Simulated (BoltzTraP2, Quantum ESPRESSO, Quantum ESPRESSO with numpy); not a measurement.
# Band extrema and thermoelectric coefficients of HfS2, part 2 of 3

Wanted: the gap, valleys, effective masses and constant-relaxation-time transport of HfS2.

Quantum ESPRESSO 7.5; DFT PBE, scalar-relativistic, plane waves, PseudoDojo norm-conserving pseudopotentials.

So far. Step 3 (Ground state): At this level the gap is 1.23 eV on the k-mesh of the self-consistent run, which can miss the band edges. Step 7 (Effective masses): The refined gap is 1.206 eV, 26 meV under the value on the ground-state mesh, which misses an extremum. Spin–orbit coupling is left out, and with these heavy atoms it can move the edges and change the masses.

### Step 8. Transport from the interpolated bands

Boltzmann transport with one relaxation time: doping only moves the chemical potential, and τ drops out of the Seebeck and Hall coefficients.

This step: DFT PBE, scalar-relativistic, plane waves, PseudoDojo norm-conserving pseudopotentials (Quantum ESPRESSO with numpy post-processing).

Numbers from this step:

| Quantity | Value |
| --- | --- |
| hole density-of-states mass at 300 K | 3.87 m_e, all valleys |
| electron density-of-states mass at 300 K | 2.31 m_e, all valleys; rough where light |
| gap used | 1.206 eV |

Rigid bands, constant relaxation time; rows that the mesh does not resolve are left out; y agrees with x. Transport, by row, the first 40 of 48 rows:

```
T (K)  doping (cm^-3, + holes)  mu - E_VBM (eV)  S x (uV/K)  S z (uV/K)  sigma/tau x (1/(Ω m s))  sigma/tau z (1/(Ω m s))  kappa_e/tau x (W/(m K s))  kappa_e/tau z (W/(m K s))  S² sigma/tau x (W/(m K² s))  S² sigma/tau z (W/(m K² s))  R_H, B along z (cm³/C)  Lorenz number (1e-8 V²/K²)  conductivity mass (m_e)  minority/majority carriers  mean S with tau ~ 1/DOS (uV/K)
  300                 -1.00e21            1.339       -88.4       -36.8                  5.79e19                  5.37e18                    3.82e14                    3.09e13                      4.53e11                       7.29e9                -0.00239                        2.19                    0.698                    6.10e-24                           -53.5
  300                 -3.00e20            1.264      -150.2      -108.5                  1.76e19                  2.55e18                    1.17e14                    1.24e13                      3.98e11                      3.01e10                -0.00818                        2.17                     0.67                    3.80e-22                           -93.4
  300                 -1.00e20            1.219      -225.7        -190                  5.94e18                  9.85e17                    3.79e13                    4.43e12                      3.03e11                      3.56e10                 -0.0249                        2.08                    0.657                    6.40e-21                          -164.5
  300                 -3.00e19            1.181      -321.7      -288.3                  1.79e18                  3.12e17                    1.12e13                    1.35e12                      1.85e11                      2.59e10                 -0.0834                        2.03                    0.651                    9.10e-20                          -258.3
  300                 -1.00e19            1.151        -414      -381.3                  5.98e17                  1.06e17                    3.70e12                    4.53e11                      1.02e11                      1.53e10                  -0.251                        2.01                     0.65                    8.80e-19                          -349.8
  300                 -3.00e18            1.119      -516.9      -484.5                  1.79e17                  3.18e16                    1.11e12                    1.36e11                      4.79e10                       7.47e9                  -0.836                           2                    0.649                    1.00e-17                          -452.4
  300                 -1.00e18            1.091      -611.4        -579                  5.98e16                  1.06e16                    3.69e11                    4.53e10                      2.24e10                       3.56e9                   -2.51                           2                    0.649                    9.10e-17                          -546.8
  300                 -1.00e17            1.031      -809.7      -777.3                  5.98e15                  1.06e15                    3.69e10                     4.53e9                       3.92e9                       6.43e8                   -25.1                           2                    0.649                    9.20e-15                            -745
  300                  1.00e17           0.1953       848.7       811.8                  1.76e15                  6.31e15                    1.19e10                    2.55e10                       1.27e9                       4.16e9                    72.8                        1.67                    0.861                    9.20e-15                           800.4
  300                  1.00e18           0.1357       650.3       613.4                  1.76e16                  6.31e16                    1.19e11                    2.55e11                       7.43e9                      2.37e10                    7.29                        1.67                    0.861                    9.20e-17                             602
  300                  3.00e18           0.1072       555.8       518.8                  5.27e16                  1.89e17                    3.58e11                    7.65e11                      1.63e10                      5.09e10                    2.44                        1.68                    0.861                    1.00e-17                           507.4
  300                  1.00e19           0.0756       452.6         415                  1.76e17                  6.30e17                    1.20e12                    2.56e12                      3.60e10                      1.08e11                    0.74                        1.68                    0.861                    8.90e-19                           403.9
  300                  3.00e19           0.0458       359.4       320.5                  5.30e17                  1.88e18                    3.63e12                    7.74e12                      6.84e10                      1.93e11                   0.255                         1.7                    0.862                    9.40e-20                           309.9
  300                  1.00e20           0.0096         261       217.3                  1.79e18                  6.18e18                    1.25e13                    2.65e13                      1.22e11                      2.92e11                  0.0852                        1.76                    0.866                    7.00e-21                             209
  300                  3.00e20          -0.0337       180.4       125.9                  5.78e18                  1.75e19                    4.07e13                    8.40e13                      1.88e11                      2.77e11                  0.0356                         1.9                    0.872                    4.30e-22                           123.6
  300                  1.00e21          -0.1169        98.6        46.6                  2.64e19                  4.44e19                    1.71e14                    2.76e14                      2.56e11                      9.67e10                  0.0124                        2.12                     0.87                    5.20e-24                              55
  600                 -1.00e21            1.321        -144       -79.7                  5.69e19                  4.37e18                    6.40e14                    3.87e13                      1.18e12                      2.78e10                -0.00241                        1.86                    0.716                    3.40e-12                          -108.5
  600                 -3.00e20            1.225      -233.2      -169.8                  1.73e19                  1.82e18                    1.95e14                    1.32e13                      9.42e11                      5.23e10                 -0.0081                        1.84                    0.696                    7.10e-11                          -177.5
  600                 -1.00e20            1.158      -321.9      -260.2                  5.80e18                  6.71e17                    6.53e13                    4.58e12                      6.01e11                      4.55e10                 -0.0244                        1.84                    0.689                    7.80e-10                          -260.1
  600                 -3.00e19            1.092      -423.3      -362.4                  1.74e18                  2.09e17                    1.96e13                    1.39e12                      3.12e11                      2.75e10                 -0.0815                        1.83                    0.686                     9.40e-9                          -359.4
  600                 -1.00e19            1.034      -517.2      -456.6                  5.82e17                  7.05e16                    6.55e12                    4.66e11                      1.56e11                      1.47e10                  -0.245                        1.83                    0.685                     8.60e-8                          -452.7
  600                 -3.00e18           0.9711      -620.7      -560.2                  1.75e17                  2.12e16                    1.96e12                    1.41e11                      6.73e10                       6.66e9                  -0.815                        1.83                    0.685                     9.70e-7                            -556
  600                 -1.00e18           0.9142      -715.3      -654.7                  5.82e16                  7.08e15                    6.55e11                    4.82e10                      2.98e10                       3.04e9                   -2.45                        1.83                    0.685                     8.70e-6                          -650.5
  600                 -1.00e17           0.7951      -912.8      -838.4                  5.83e15                  7.14e14                    7.27e10                    1.93e10                       4.85e9                       5.02e8                   -24.4                        2.22                    0.684                     8.70e-4                          -847.3
  600                  1.00e17           0.4308       935.7       872.5                  2.26e15                  5.17e15                    4.51e10                    4.06e10                       1.98e9                       3.94e9                     116                        2.25                    0.872                     8.70e-4                           871.6
  600                  1.00e18           0.3117       742.8       674.4                  2.26e16                  5.17e16                    2.68e11                    3.86e11                      1.25e10                      2.35e10                    11.7                        1.59                    0.873                     8.70e-6                             676
  600                  3.00e18           0.2548       648.3       579.7                  6.78e16                  1.55e17                    8.00e11                    1.16e12                      2.85e10                      5.21e10                    3.89                        1.58                    0.873                     9.70e-7                           581.4
  600                  1.00e19           0.1922       544.6         476                  2.26e17                  5.16e17                    2.67e12                    3.86e12                      6.71e10                      1.17e11                    1.17                        1.58                    0.873                     8.60e-8                           477.7
  600                  3.00e19           0.1342       450.1       381.5                  6.82e17                  1.54e18                    8.04e12                    1.16e13                      1.38e11                      2.24e11                   0.391                        1.59                    0.873                     9.40e-9                           383.5
  600                  1.00e20           0.0679       347.1       278.2                  2.31e18                  5.04e18                    2.71e13                    3.91e13                      2.79e11                      3.90e11                   0.119                        1.61                    0.874                    7.80e-10                           281.1
  600                  3.00e20         -4.00e-4         254       185.3                  7.30e18                  1.43e19                    8.45e13                    1.20e14                      4.71e11                      4.93e11                  0.0403                        1.66                    0.876                    6.90e-11                           190.7
  600                  1.00e21          -0.1033       152.3        92.6                  2.82e19                  3.94e19                    3.22e14                    4.03e14                      6.54e11                      3.38e11                  0.0121                        1.82                    0.882                    2.80e-12                           102.6
  900                 -1.00e21            1.292      -179.9        -113                  5.54e19                  3.58e18                    8.41e14                    4.11e13                      1.79e12                      4.57e10                -0.00244                        1.67                    0.739                     4.00e-8                            -148
  900                 -3.00e20             1.17      -277.6      -209.2                  1.69e19                  1.36e18                    2.52e14                    1.32e13                      1.30e12                      5.96e10                -0.00813                        1.63                    0.722                     6.40e-7                          -232.9
  900                 -1.00e20            1.077      -369.9      -301.6                  5.65e18                  4.89e17                    8.40e13                    4.54e12                      7.73e11                      4.45e10                 -0.0244                        1.63                    0.717                     6.40e-6                            -321
  900                 -3.00e19           0.9804      -472.8      -403.7                  1.70e18                  1.51e17                    2.54e13                    1.59e12                      3.79e11                      2.45e10                 -0.0814                        1.64                    0.715                     7.40e-5                          -422.1
  900                 -1.00e19           0.8944      -566.6      -489.8                  5.67e17                  5.09e16                    8.91e12                    1.15e12                      1.82e11                      1.22e10                  -0.244                        1.78                    0.714                     6.70e-4                          -515.2
  900                 -3.00e18           0.8012      -664.2      -505.5                  1.72e17                  1.63e16                    4.20e12                    2.34e12                      7.57e10                       4.16e9                  -0.797                        3.32                     0.71                      0.0074                          -608.5
  900                 -1.00e18           0.7201      -712.7      -140.8                  6.19e16                  8.12e15                    5.51e12                    4.48e12                      3.14e10                       1.61e8                   -2.04                        13.1                        -                        0.06                          -627.1
  900                 -1.00e17           0.6257      -440.2       603.1                  2.34e16                  1.08e16                    1.25e13                    3.42e12                       4.53e9                       3.93e9                   -1.33                        54.7                        -                        0.68                          -195.5
```

Mean of the diagonal. The Seebeck coefficient by p-type doping:

```
p-type doping (cm^-3)  300 K (μV/K)  600 K (μV/K)  900 K (μV/K)
               1.0e17           836           915           109
               1.0e18           638           720           614
               3.0e18           543           625           645
               1.0e19           440           522           559
               3.0e19           346           427           466
               1.0e20           246           324           362
               3.0e20           162           231           268
               1.0e21          81.3           132           167
```

The density of states has structure finer than the step of the table below, so its rows give means over 0.1 eV, whole bins alone (the curve runs from -1.5 to 2.7 eV). Peaks (eV: height): -1.16: 3.68, -0.70: 2.43, 2.10: 2.59, 2.64: 2.11.

Table of density of states by energy, zero at the valence-band maximum; means over each step:

```
energy (eV)  density of states (states/eV/cell)
       -1.4                                2.84
       -1.3                                3.19
       -1.2                                3.59
       -1.1                                3.24
       -1.0                                2.49
       -0.9                                2.37
       -0.8                                2.07
       -0.7                                2.30
       -0.6                                1.72
       -0.5                                1.36
       -0.4                                1.19
       -0.3                                1.04
       -0.2                               0.882
       -0.1                               0.678
        0.0                               0.247
        0.1                                   0
        0.2                                   0
        0.3                                   0
        0.4                                   0
        0.5                                   0
        0.6                                   0
        0.7                                   0
        0.8                                   0
        0.9                                   0
        1.0                                   0
        1.1                                   0
        1.2                               0.102
        1.3                               0.639
        1.4                                1.12
        1.5                                1.19
        1.6                                1.23
        1.7                                1.33
        1.8                                1.45
        1.9                                1.50
        2.0                                1.86
        2.1                                2.44
        2.2                                2.07
        2.3                                1.94
        2.4                                1.72
        2.5                                1.61
        2.6                                1.80
```

The hot, lightly doped rows show conduction by both carriers. Its onset is set by the gap, which a semilocal level does not get right.

Settings: bands on 18×18×10 points, 1870 star functions (5 a point), sums on 99×99×50; no shift of the gap.

The thermal density-of-states mass of electrons, 2.3 mₑ, agrees with 2.1 mₑ from the curvature and the valley count.

Wall times in the study that this comes from, which may hold more runs than are used here (Quantum ESPRESSO's pw.x, PBE, HfS2, 3 atoms, cutoff 58 Ry), all on 8 MPI ranks of Arm Neoverse N1, shared host:

| run | k-mesh | dense mesh | runs | wall time |
| --- | --- | --- | --- | --- |
| SCF | 6×6×4 | – | 1 | 6.7 s |
| SCF | 9×9×6 | – | 1 | 23 s |
| states at fixed density | 18×18×10 | 18×18×10 | 1 | 79 s |
| bands at fixed density | – | – | 3 | 5.9 to 37 s each |

Each time is that of one step. Some steps read the files of earlier runs, which need not all be listed here.

(Continued in part 3 of 3.)

[Launcher and loader lines and one remark on files are left out of these logs.]

[Logs are printed without paths, hosts, clocks, repeated set-up lines and the standing remarks that a program may print on its own settings, such as how far it seeks lower states.]

[Hosts, paths, dates, database ids (printed as entryN), source tags and the programs' standing remarks are cut or masked in the printed files.]
